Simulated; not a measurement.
# S_i (4-fold void) (−1) in a 56-atom cell of MgSc2S4 (Fd-3m)

Aim: the structure, spin and electronic states of S_i (4-fold void) in MgSc2S4 (Fd-3m) with charge −1. The model is a cell of 56 host atoms with 1 S put in.

Main program and level: unnamed code; plane-wave PAW DFT, PBEsol; relaxation and single points of a defect supercell at fixed charge in a uniform background.

**1. The starting structure**

The cell holds 57 atoms: 8 Mg, 16 Sc and 33 S. Cell: a = 10.581 Å, b = 10.581 Å, c = 10.581 Å, α = 90.0°, β = 90.0°, γ = 90.0°. It derives from MgSc2S4 (space group Fd-3m). Nearest the centre at fractional (0.162, 0.125, 0.088): S57 at 0.00 Å, Mg1 at 2.36 Å, Mg5 at 2.36 Å, S25 at 2.36 Å, S49 at 2.36 Å, S53 at 2.79 Å, S46 at 2.79 Å, S37 at 3.16 Å. The cell carries charge −1.

The host's dielectric constants go in as inputs: 6.61 for the electrons alone, 15.67 with the ions, from a response run on this crystal (DFPT, PBEsol) at that run's own cell.

The cell's shortest repeat is 10.6 Å.

The total moment is held at 1 μB.

**2. Relaxation, PBEsol**

Random displacements of about 0.05 Å break the site symmetry at the start, so that the relaxation can reach a distorted minimum if there is one. Forces are taken at one point at (¼, ¼, ¼). The cell holds 1 electron more than the neutral one, with a uniform background that keeps it neutral on the whole. The electron count is odd, so at least one spin is unpaired; this run locks the moment at 1 μB.

Contents of qm1_M1.relax/input.yaml:

```yaml
crystal:
  lattice:
    - [10.58071308, 0.0, 0.0]
    - [0.0, 10.58071308, 0.0]
    - [0.0, 0.0, 10.58071308]
  atoms:
    - { symbol: Mg, position: [0.0, 0.0, 0.0] }
    - { symbol: Mg, position: [0.0, 0.5, 0.5] }
    - { symbol: Mg, position: [0.5, 0.0, 0.5] }
    - { symbol: Mg, position: [0.5, 0.5, 0.0] }
    - { symbol: Mg, position: [0.25, 0.25, 0.25] }
    - { symbol: Mg, position: [0.25, 0.75, 0.75] }
    - { symbol: Mg, position: [0.75, 0.25, 0.75] }
    - { symbol: Mg, position: [0.75, 0.75, 0.25] }
    - { symbol: Sc, position: [0.125, 0.125, 0.625] }
    - { symbol: Sc, position: [0.125, 0.625, 0.125] }
    - { symbol: Sc, position: [0.625, 0.125, 0.125] }
    - { symbol: Sc, position: [0.625, 0.625, 0.625] }
    - { symbol: Sc, position: [0.375, 0.375, 0.625] }
    - { symbol: Sc, position: [0.375, 0.875, 0.125] }
    - { symbol: Sc, position: [0.875, 0.375, 0.125] }
    - { symbol: Sc, position: [0.875, 0.875, 0.625] }
    - { symbol: Sc, position: [0.375, 0.125, 0.875] }
    - { symbol: Sc, position: [0.375, 0.625, 0.375] }
    - { symbol: Sc, position: [0.875, 0.125, 0.375] }
    - { symbol: Sc, position: [0.875, 0.625, 0.875] }
    - { symbol: Sc, position: [0.125, 0.375, 0.875] }
    - { symbol: Sc, position: [0.125, 0.875, 0.375] }
    - { symbol: Sc, position: [0.625, 0.375, 0.375] }
    - { symbol: Sc, position: [0.625, 0.875, 0.875] }
    - { symbol: S, position: [0.38308278, 0.11691722, 0.11691722] }
    - { symbol: S, position: [0.38308278, 0.61691722, 0.61691722] }
    - { symbol: S, position: [0.88308278, 0.11691722, 0.61691722] }
    - { symbol: S, position: [0.88308278, 0.61691722, 0.11691722] }
    - { symbol: S, position: [0.36691722, 0.36691722, 0.86691722] }
    - { symbol: S, position: [0.36691722, 0.86691722, 0.36691722] }
    - { symbol: S, position: [0.86691722, 0.36691722, 0.36691722] }
    - { symbol: S, position: [0.86691722, 0.86691722, 0.86691722] }
    - { symbol: S, position: [0.36691722, 0.13308278, 0.63308278] }
    - { symbol: S, position: [0.36691722, 0.63308278, 0.13308278] }
    - { symbol: S, position: [0.86691722, 0.13308278, 0.13308278] }
    - { symbol: S, position: [0.86691722, 0.63308278, 0.63308278] }
    - { symbol: S, position: [0.11691722, 0.11691722, 0.38308278] }
    - { symbol: S, position: [0.11691722, 0.61691722, 0.88308278] }
    - { symbol: S, position: [0.61691722, 0.11691722, 0.88308278] }
    - { symbol: S, position: [0.61691722, 0.61691722, 0.38308278] }
    - { symbol: S, position: [0.38308278, 0.38308278, 0.38308278] }
    - { symbol: S, position: [0.38308278, 0.88308278, 0.88308278] }
    - { symbol: S, position: [0.88308278, 0.38308278, 0.88308278] }
    - { symbol: S, position: [0.88308278, 0.88308278, 0.38308278] }
    - { symbol: S, position: [0.13308278, 0.36691722, 0.63308278] }
    - { symbol: S, position: [0.13308278, 0.86691722, 0.13308278] }
    - { symbol: S, position: [0.63308278, 0.36691722, 0.13308278] }
    - { symbol: S, position: [0.63308278, 0.86691722, 0.63308278] }
    - { symbol: S, position: [0.13308278, 0.13308278, 0.86691722] }
    - { symbol: S, position: [0.13308278, 0.63308278, 0.36691722] }
    - { symbol: S, position: [0.63308278, 0.13308278, 0.36691722] }
    - { symbol: S, position: [0.63308278, 0.63308278, 0.86691722] }
    - { symbol: S, position: [0.11691722, 0.38308278, 0.11691722] }
    - { symbol: S, position: [0.11691722, 0.88308278, 0.61691722] }
    - { symbol: S, position: [0.61691722, 0.38308278, 0.61691722] }
    - { symbol: S, position: [0.61691722, 0.88308278, 0.11691722] }
    - { symbol: S, position: [0.161988, 0.125, 0.088012] }
  host:
    repeats: [1, 1, 1]
    atoms:
      - { symbol: Mg, position: [0.0, 0.0, 0.0] }
      - { symbol: Mg, position: [0.0, 0.5, 0.5] }
      # ... 54 more atoms of the perfect host
total_charge: -1
basis:
  ecutwfc: 420
  xc_grid: 2
hamiltonian:
  xc: pbesol
kpoints:
  mp_grid: { grid: [1, 1, 1], shift: [0.25, 0.25, 0.25] }
magnetization:
  spin_polarized: true
  initial_magnetization: 1
  spin_locking: { lock_magnetization: hard }
scf:
  occupations: { method: fixed }
  max_iter: 60
output:
  forces: true
  charged_corrections:
    epsilon: 6.61
    static_epsilon: 15.67
    defect_position: [0.161988, 0.125, 0.088012]
relax:
  f_tol: 0.02
  max_steps: 80
  random_displacement: { amplitude: 0.05, seed: 8784 }
checkpoint:
  write: "../qm1_M1.relax.run"
  compress: false
  write_wavefunctions: true
  write_every: 100000
```

On the command line:

```bash
dft run input.yaml --threads 4 --pin off --max-ram 14131MiB --backend cpu --events-out ev --progress --plain --runs-dir out
```

Numbers of over 12 decimals in the logs are rounded to 6 here.

The program printed:

```text
[... repeated set-up lines and file paths are left out, and long positions are rounded to six places ...]
Engine: dft, aarch64-unknown-linux-gnu
Pseudopotentials: kind: paw
Pseudopotential: Mg, paw, valence charge 10, recommended cutoff 420 eV (normal), Mg.paw
Pseudopotential: Sc, paw, valence charge 11, recommended cutoff 420 eV (normal), Sc.paw
Pseudopotential: S, paw, valence charge 6, recommended cutoff 420 eV (normal), S.paw
Functional definition: PBEsol
  exchange = pbesol_x
  correlation = pbesol_c
Crystal: 57 atoms, lattice volume = 1184.527 Å³
Basis set: ecut = 420 eV, 23031 PW (Γ), exchange–correlation on 144×144×144 points (8 copies of the dense FFT grid, shifted against one another)
Bands: 285, of which v1, the nominal top of the filled ones, is band 228 counted from 1 (227 counted from 0)
Symmetry: 1 space group operations
k-points: 1
Non-local potential: Mg, projectors of the file, l = 0: 3, l = 1: 2, l = 2: 1
Non-local potential: Sc, projectors of the file, l = 0: 3, l = 1: 2, l = 2: 3, l = 3: 1
Non-local potential: S, projectors of the file, l = 0: 2, l = 1: 2, l = 2: 2
PAW form: soft (Blöchl's): semilocal exchange-correlation on the pseudo side does not see the compensation charge
PAW frozen core: Mg, regenerated for the run's functional, and the local potential with it (the file was generated under x = pbe(κ = 0.804, μ = 0.219515), c = pbe(β = 0.066725))
PAW frozen core: Sc, regenerated for the run's functional, and the local potential with it (the file was generated under x = pbe(κ = 0.804, μ = 0.219515), c = pbe(β = 0.066725))
PAW frozen core: S, regenerated for the run's functional, and the local potential with it (the file was generated under x = pbe(κ = 0.804, μ = 0.219515), c = pbe(β = 0.066725))
PAW one-centre angular grid: Mg, 110 points (default); XC on 64 Gauss nodes
PAW one-centre angular grid: Sc, 590 points (default); XC on 64 Gauss nodes
PAW one-centre angular grid: S, 110 points (default); XC on 64 Gauss nodes
Initial density: superposition of atomic densities (chi_scale 0.1, normalization cell, long waves kept (reshape's long-wave potential 0.15 eV rms))
Starting moments: Σ|m| = 1 μB on 57 of 57 sites
Initial wavefunctions: pseudopotential atomic-orbital guess
Functional: x = pbesol(κ = 0.804, μ = 0.123457), c = pbesol(β = 0.046)
SCF iter   1: F=—  HF=-78379.308510 eV  |F-HF|=—  |Δ(HF+E_count)|=         —  Δρ=2.20e-2 (↑2.20e-2 ↓2.19e-2)  dr2=8.39e1  dr2_m=1.80e-2  M=1.000 μB ∫|m|=1.006 μB  β_m=0.30  ethr=3.10e-3  ⟨swp⟩=4.0  Hψ=1688  notcnv=0  defer=110
preconditioner: auto → Resta (q_TF=auto, 2.326 Å⁻¹)  ε∞=7.0  [insulator: Δε(μ)=0.033 eV  Ē_g=7.165 eV  n_scr=250 (ndim 8)  ℏωp=17.5 eV  f_vac=0.000  ε∞_Penn≈7.0]
spin=Collinear: Resta preconditioning applied to the charge; magnetization (m = ρ↑ − ρ↓) channel mixes plain (no charge-response kernel on spin).
SCF iter   2: F=—  HF=-78372.167735 eV  |F-HF|=—  |Δ(HF+E_count)|=    7.14e0  Δρ=1.33e-2 (↑1.33e-2 ↓1.28e-2)  dr2=1.43e1  dr2_m=1.02e-1  M=1.000 μB ∫|m|=1.026 μB  β_m=0.34  ethr=3.10e-3  ⟨swp⟩=4.0  Hψ=902  notcnv=0  defer=102
SCF iter   3: F=—  HF=-78370.493524 eV  |F-HF|=—  |Δ(HF+E_count)|=    1.67e0  Δρ=9.18e-3 (↑9.18e-3 ↓8.97e-3)  dr2=6.60e0  dr2_m=5.22e-2  M=1.000 μB ∫|m|=1.035 μB  β_m=0.67  ethr=3.10e-3  ⟨swp⟩=1.5  Hψ=609  notcnv=0  defer=103
SCF iter   4: F=—  HF=-78369.709435 eV  |F-HF|=—  |Δ(HF+E_count)|=   7.84e-1  Δρ=4.55e-3 (↑4.39e-3 ↓4.55e-3)  dr2=1.93e0  dr2_m=1.04e-2  M=1.000 μB ∫|m|=1.113 μB  β_m=0.65  ethr=1.45e-3  ⟨swp⟩=3.5  Hψ=740  notcnv=0  defer=108
SCF iter   5: F=—  HF=-78369.432412 eV  |F-HF|=—  |Δ(HF+E_count)|=   2.77e-1  Δρ=1.89e-3 (↑1.16e-3 ↓1.89e-3)  dr2=3.83e-1  dr2_m=4.10e-3  M=1.000 μB ∫|m|=1.396 μB  β_m=0.75  ethr=4.24e-4  ⟨swp⟩=3.0  Hψ=815  notcnv=0  defer=109
SCF iter   6: F=—  HF=-78369.421428 eV  |F-HF|=—  |Δ(HF+E_count)|=   1.10e-2  Δρ=6.55e-4 (↑6.55e-4 ↓4.90e-4)  dr2=2.88e-2  dr2_m=4.47e-4  M=1.000 μB ∫|m|=1.393 μB  β_m=0.74  ethr=8.41e-5  ⟨swp⟩=3.5  Hψ=814  notcnv=0  defer=111
SCF iter   7: F=—  HF=-78369.423216 eV  |F-HF|=—  |Δ(HF+E_count)|=   1.79e-3  Δρ=2.81e-4 (↑2.81e-4 ↓2.23e-4)  dr2=3.86e-3  dr2_m=1.43e-4  M=1.000 μB ∫|m|=1.417 μB  β_m=0.87  ethr=6.34e-6  ⟨swp⟩=3.0  Hψ=752  notcnv=0  defer=111
SCF iter   8: F=—  HF=-78369.426368 eV  |F-HF|=—  |Δ(HF+E_count)|=   3.15e-3  Δρ=1.24e-4 (↑1.11e-4 ↓1.24e-4)  dr2=1.24e-3  dr2_m=1.38e-5  M=1.000 μB ∫|m|=1.415 μB  β_m=0.81  ethr=8.49e-7  ⟨swp⟩=2.5  Hψ=986  notcnv=0  defer=111
SCF iter   9: F=—  HF=-78369.426561 eV  |F-HF|=—  |Δ(HF+E_count)|=   1.93e-4  Δρ=4.43e-5 (↑3.96e-5 ↓4.43e-5)  dr2=1.52e-4  dr2_m=5.75e-6  M=1.000 μB ∫|m|=1.412 μB  β_m=0.88  ethr=2.73e-7  ⟨swp⟩=2.5  Hψ=886  notcnv=0  defer=111
SCF iter  10: F=—  HF=-78369.426604 eV  |F-HF|=—  |Δ(HF+E_count)|=   4.30e-5  Δρ=2.80e-5 (↑1.28e-5 ↓2.80e-5)  dr2=5.05e-5  dr2_m=1.63e-6  M=1.000 μB ∫|m|=1.409 μB  β_m=0.90  ethr=3.33e-8  ⟨swp⟩=2.5  Hψ=816  notcnv=0  defer=111
SCF iter  11: F=—  HF=-78369.426612 eV  |F-HF|=—  |Δ(HF+E_count)|=   7.43e-6  Δρ=6.72e-6 (↑6.72e-6 ↓6.25e-6)  dr2=3.66e-6  dr2_m=6.38e-8  M=1.000 μB ∫|m|=1.407 μB  β_m=0.84  ethr=2.20e-9  ⟨swp⟩=2.0  Hψ=1714  notcnv=0
SCF iter  12: F=-78369.426611 eV  HF=-78369.426612 eV  |F-HF|=4.19e-7  |Δ(HF+E_count)|=   6.69e-8  Δρ=2.88e-6 (↑2.68e-6 ↓2.88e-6)  dr2=6.06e-7  dr2_m=9.18e-9  M=1.000 μB ∫|m|=1.407 μB  ethr=8.04e-10  ⟨swp⟩=3.5  Hψ=1315  notcnv=0
SCF 1 converged in 12 iterations: F = -78369.426611 eV  dr2 = 6.06e-7
  greatest PAW one-centre occupation: 1.000 electrons in one spin orbital (limit 2), on the Mg atom at site 4 (counted from 0), in its partial waves of l = 0
relax step   1: F+E_penalty+E_count = -78369.42661130 eV  Δ(F+E_penalty+E_count) = +0.000e0 eV  max|allowed force component| = 2.808e0 eV/Å  Δτ_max = 0.0000 Å  (12 SCF iters, dr2 threshold 1.00e-5 eV, accepted)
[... the SCF cycles and remarks between the steps are left out from here to the last step ...]
relax step   2: F+E_penalty+E_count = -78371.06508851 eV  Δ(F+E_penalty+E_count) = -1.638e0 eV  max|allowed force component| = 1.304e0 eV/Å  Δτ_max = 0.1948 Å  (6 SCF iters, dr2 threshold 1.00e-4 eV, accepted)
relax step   3: F+E_penalty+E_count = -78371.93026406 eV  Δ(F+E_penalty+E_count) = -8.652e-1 eV  max|allowed force component| = 1.125e0 eV/Å  Δτ_max = 0.1952 Å  (6 SCF iters, dr2 threshold 1.00e-4 eV, accepted)
relax step   4: F+E_penalty+E_count = -78372.33272310 eV  Δ(F+E_penalty+E_count) = -4.025e-1 eV  max|allowed force component| = 6.098e-1 eV/Å  Δτ_max = 0.1949 Å  (6 SCF iters, dr2 threshold 1.00e-4 eV, accepted)
[...]
relax step  11: F+E_penalty+E_count = -78372.88184554 eV  Δ(F+E_penalty+E_count) = -9.377e-2 eV  max|allowed force component| = 5.533e-1 eV/Å  Δτ_max = 0.1948 Å  (7 SCF iters, dr2 threshold 1.00e-4 eV, accepted)
relax step  12: F+E_penalty+E_count = -78372.94841264 eV  Δ(F+E_penalty+E_count) = -6.657e-2 eV  max|allowed force component| = 3.900e-1 eV/Å  Δτ_max = 0.1946 Å  (5 SCF iters, dr2 threshold 1.00e-4 eV, accepted)
relax step  13: F+E_penalty+E_count = -78372.95335408 eV  Δ(F+E_penalty+E_count) = -4.941e-3 eV  max|allowed force component| = 5.173e-1 eV/Å  Δτ_max = 0.1938 Å  (6 SCF iters, dr2 threshold 7.56e-5 eV, accepted)
relax step  14: F+E_penalty+E_count = -78372.90536395 eV  Δ(F+E_penalty+E_count) = +4.799e-2 eV  max|allowed force component| = 3.439e-1 eV/Å  Δτ_max = 0.2000 Å  (6 SCF iters, dr2 threshold 1.00e-4 eV, rejected (line search))
relax step  15: F+E_penalty+E_count = -78373.01059839 eV  Δ(F+E_penalty+E_count) = -5.724e-2 eV  max|allowed force component| = 6.757e-2 eV/Å  Δτ_max = 0.1000 Å  (9 SCF iters, accepted)
relax step  16: F+E_penalty+E_count = -78373.01056731 eV  Δ(F+E_penalty+E_count) = +3.108e-5 eV  max|allowed force component| = 1.630e-1 eV/Å  Δτ_max = 0.0237 Å  (7 SCF iters, rejected (line search))
SCF iter   1: F=—  HF=-78373.013743 eV  |F-HF|=—  |Δ(HF+E_count)|=         —  Δρ=2.75e-4 (↑2.72e-4 ↓2.75e-4)  dr2=3.59e-3  dr2_m=2.00e-5  M=1.000 μB ∫|m|=1.085 μB  β_m=0.30  ethr=6.86e-6  ⟨swp⟩=5.0  Hψ=1191  notcnv=0  defer=111
SCF iter   2: F=—  HF=-78373.013326 eV  |F-HF|=—  |Δ(HF+E_count)|=   4.18e-4  Δρ=1.93e-4 (↑1.87e-4 ↓1.93e-4)  dr2=1.52e-3  dr2_m=8.16e-6  M=1.000 μB ∫|m|=1.085 μB  β_m=0.59  ethr=7.89e-7  ⟨swp⟩=2.0  Hψ=804  notcnv=0  defer=111
SCF iter   3: F=—  HF=-78373.013046 eV  |F-HF|=—  |Δ(HF+E_count)|=   2.80e-4  Δρ=3.81e-5 (↑3.81e-5 ↓3.48e-5)  dr2=6.20e-5  dr2_m=5.65e-7  M=1.000 μB ∫|m|=1.086 μB  β_m=0.63  ethr=3.35e-7  ⟨swp⟩=2.0  Hψ=873  notcnv=0  defer=104
SCF iter   4: F=—  HF=-78373.013961 eV  |F-HF|=—  |Δ(HF+E_count)|=   9.15e-4  Δρ=1.22e-5 (↑1.22e-5 ↓1.19e-5)  dr2=9.21e-6  dr2_m=1.45e-8  M=1.000 μB ∫|m|=1.086 μB  β_m=0.72  ethr=1.36e-8  ⟨swp⟩=2.0  Hψ=881  notcnv=0  defer=104
SCF iter   5: F=—  HF=-78373.013963 eV  |F-HF|=—  |Δ(HF+E_count)|=   1.58e-6  Δρ=4.42e-6 (↑4.42e-6 ↓3.89e-6)  dr2=1.58e-6  dr2_m=5.43e-9  M=1.000 μB ∫|m|=1.086 μB  β_m=0.76  ethr=2.03e-9  ⟨swp⟩=2.0  Hψ=881  notcnv=0  defer=104
SCF iter   6: F=—  HF=-78373.013963 eV  |F-HF|=—  |Δ(HF+E_count)|=   2.35e-7  Δρ=1.79e-6 (↑1.79e-6 ↓1.68e-6)  dr2=2.88e-7  dr2_m=5.64e-10  M=1.000 μB ∫|m|=1.086 μB  β_m=0.84  ethr=3.46e-10  ⟨swp⟩=2.0  Hψ=865  notcnv=0  defer=104
SCF iter   7: F=-78373.013963 eV  HF=-78373.013963 eV  |F-HF|=8.00e-10  |Δ(HF+E_count)|=   7.18e-8  Δρ=5.98e-7 (↑5.98e-7 ↓5.58e-7)  dr2=2.99e-8  dr2_m=5.56e-11  M=1.000 μB ∫|m|=1.086 μB  ethr=2.20e-11  ⟨swp⟩=3.5  Hψ=1489  notcnv=0
SCF 17 converged in 7 iterations: F = -78373.013963 eV  dr2 = 2.99e-8
relax step  17: F+E_penalty+E_count = -78373.01396289 eV  Δ(F+E_penalty+E_count) = -3.364e-3 eV  max|allowed force component| = 1.029e-2 eV/Å  Δτ_max = 0.0114 Å  (7 SCF iters, accepted)
NSCF: frozen V_eff on 1 k-points
the band table was solved once a step of the walk had ended and its energy, with any forces and stress, was formed, with the checks that follow a solve (2456 applications of the Hamiltonian). They found nothing against the state; [...]
SCF converged after 7 iterations
Stability checked in part: among states of this total moment the steps that led to this state did not find it unstable. No probe was made; neither looks for a lower state of another moment (fixed_total_moment; see scf.lower_state_search)
Magnetization: 1.0000 μB (228.0000 up, 227.0000 down)
Absolute magnetization: 1.0864 μB (∫|ρ↑−ρ↓|, with the PAW one-centre terms)
Spin contamination: 0.0004 ħ² per cell (⟨S²⟩ above its minimum at these occupations)
Per-site moments (μB) at R_I (Å): [(0.00765486, 0.999276), (0.00673986, 0.998847), (0.00806616, 0.999147), [... 54 left out ...]
Free energy (F): -78373.013963 eV
Harris-Foulkes:  -78373.013963 eV  (|F-HF|=8.00e-10)
Internal energy: -78373.013963 eV  (E = F + TS)
E sigma→0 (E₀):  -78373.013963 eV
Fermi energy:    7.935791 (↑ 7.935791, ↓ 6.145562) eV
--- Per-component energies (eV) ---
  E_band       = -5723.361754
  E_kinetic    = 8375.304702
  E_local      = -33325.695914  (includes V_loc(G=0)·N_el)
  E_nonlocal   = 3011.350832
  E_hartree    = 11866.922984
  E_xc         = -5107.815840
  E_vxc        = -5307.050529  (∫ρ·V_xc dr)
  E_paw        = -36427.675057  (= ΣΔE_a)
  E_vpaw       = -2211.116603  (= ΣTr[D̂ρ^β])
  E_aug_tail   = 0.000191  (compensation charges beyond the density's cutoff)
  E_ewald      = -26769.985487
  E_core_change = 4.579626  (= ΣΔE_core)
  E_smearing   = -0.000000  (= −TS)
  E_closure    = 0.000000  (closes the sum)
  E_deformation_potential = -13.696681  (in the stress; not in F)
  Σ components = -78373.013963   (vs F -78373.013963, Δ=0.00e0)
--- Forces (eV/Å), atoms counted from 1 ---
  atom   1  Mg    -0.00862678     0.00413120    -0.00392085
  atom   2  Mg     0.00253411    -0.00123816    -0.00196857
  [... 2 atoms left out ...]
  atom   5  Mg     0.00331529    -0.00289436    -0.00220270
  [... 11 atoms left out ...]
  atom  17  Sc     0.00292739    -0.00414228     0.00845999
  [... 7 atoms left out ...]
  atom  25  S      0.00295933     0.00358574     0.00227695
  [... 9 atoms left out ...]
  atom  35  S      0.00036845    -0.00246737     0.00021538
  [... 1 atom left out ...]
  atom  37  S     -0.00180750     0.00207568     0.00089169
  [... 8 atoms left out ...]
  atom  46  S      0.00137413    -0.00194291     0.00354973
  [... 2 atoms left out ...]
  atom  49  S      0.00215631     0.00466215     0.00319912
  [... 3 atoms left out ...]
  atom  53  S     -0.00232507    -0.00251118     0.00234999
  [... 3 atoms left out ...]
  atom  57  S      0.00151552     0.00492788     0.00516659
  max |Σ_I F_I| component: 3.00e-5 eV/Å
--- Charged-cell corrections in eV (Makov–Payne, q = -1.000 e, ε = 15.670) ---
  F (periodic)     = -78373.013963  (uncorrected; the corrections below are reported, never added to it)
  E_corr1          = +0.123209  (monopole, q²α_M/2εL)
  F Makov-Payne    = -78372.890754  (F + E_corr1; no measured alignment; for a localised charge, not one spread in a band: unchecked)
  no potential alignment in this run, which stands beside a crystal: run the host's input off dft write-host-input, and read the two finished runs by dft place-levels (neither reads a slab, a wire or a sheet, whose cell leaves a vacuum)
--- Band table (eV) ---
  k-point 0 ↑: bands = ["-68.2942", "-68.2916", "-68.2734", "-68.2663", [... 277 left out ...] "10.2916", "10.3235", "10.3506", "10.3757"]
  k-point 0 ↓: bands = ["-68.2917", "-68.2875", "-68.2704", "-68.2626", [... 277 left out ...] "10.3111", "10.3432", "10.3726", "10.3994"]
--- Relaxed structure (17 steps of the walk, 15 accepted, 0 SCFs on fresh bases) ---
  F+E_penalty+E_count = -78373.01396289 eV   max|allowed force component| = 1.029e-2 eV/Å
  atoms:
    - { symbol: Mg, position: [0.002868, -0.002472, -0.001639] }
    - { symbol: Mg, position: [-0.005334, 0.501784, 0.500023] }
    [... 2 atoms left out ...]
    - { symbol: Mg, position: [0.235160, 0.261683, 0.258812] }
    [... 11 atoms left out ...]
    - { symbol: Sc, position: [0.370643, 0.123034, 0.852604] }
    [... 7 atoms left out ...]
    - { symbol: S, position: [0.420173, 0.112427, 0.214673] }
    [... 9 atoms left out ...]
    - { symbol: S, position: [0.876555, 0.134517, 0.133192] }
    [... 1 atom left out ...]
    - { symbol: S, position: [0.115093, 0.111013, 0.379360] }
    [... 8 atoms left out ...]
    - { symbol: S, position: [0.123242, 0.859816, 0.136074] }
    [... 2 atoms left out ...]
    - { symbol: S, position: [0.125300, 0.133110, 0.855995] }
    [... 3 atoms left out ...]
    - { symbol: S, position: [0.112791, 0.385550, 0.111279] }
    [... 3 atoms left out ...]
    - { symbol: S, position: [0.279520, 0.114939, 0.072761] }
```

It took 6.6 min on 4 threads of Arm Neoverse V2, shared host; peak memory 3.5 GiB; 26 min of CPU time.

Relaxation path:

```tsv
step	energy less that of the first step (eV)	largest force component (eV/Å)
1	0.0000	2.8081
2	-1.6385	1.3042
3	-2.5037	1.1247
4	-2.9061	0.6098
5	-3.1009	0.3682
6	-3.1651	0.3664
7	-3.2075	0.2347
8	-3.2579	0.2268
9	-3.2945	0.2642
10	-3.3615	0.3520
11	-3.4552	0.5533
12	-3.5218	0.3900
13	-3.5267	0.5173
14	-3.4788	0.3439
15	-3.5840	0.0676
16	-3.5840	0.1630
17	-3.5874	0.0103
```

Relaxation steps 14, 16 were tried and not accepted.

The atoms that moved most (Å, from the sites as typed, ahead of the random displacement, the mean shift of all atoms taken out):

```tsv
atom	dx	dy	dz	length
S57	1.244	-0.105	-0.157	1.258
S25	0.393	-0.046	1.039	1.112
Sc17	-0.046	-0.020	-0.232	0.238
Mg5	-0.156	0.125	0.098	0.223
Sc14	-0.081	0.163	0.042	0.187
Sc11	0.175	-0.017	0.002	0.176
S33	-0.057	0.017	-0.153	0.164
S49	-0.082	0.001	-0.111	0.138
```

The largest force component ends at 0.0103 eV/Å, within the tolerance of 0.02 eV/Å. The energy fell by 3.59 eV, counted from the randomly displaced start.

Neighbours of S57 at the end:

```tsv
atom	distance (Å)
S25	2.114
Sc17	2.523
Mg5	2.551
Sc14	2.619
S49	2.821
S46	3.236
Mg1	3.276
S42	3.364
S53	3.388
```

Among the atoms that came to bonding distance: S25–S57 2.11 Å (from 2.36).

(Continued in part 2 of 2.)

[Logs are printed without paths, hosts, clocks, repeated set-up lines and the standing remarks that a program may print on its own settings, such as how far it seeks lower states.]

[Hosts, paths, dates, database ids (printed as entryN), source tags and the programs' standing remarks are cut or masked in the printed files.]

[A defect's name tells the site on which it was built; relaxed atoms can leave that site.]

[For some hosts the program warned that the k-mesh of the response run may be too coarse for force constants and the static dielectric constant; such warnings are not shown here.]
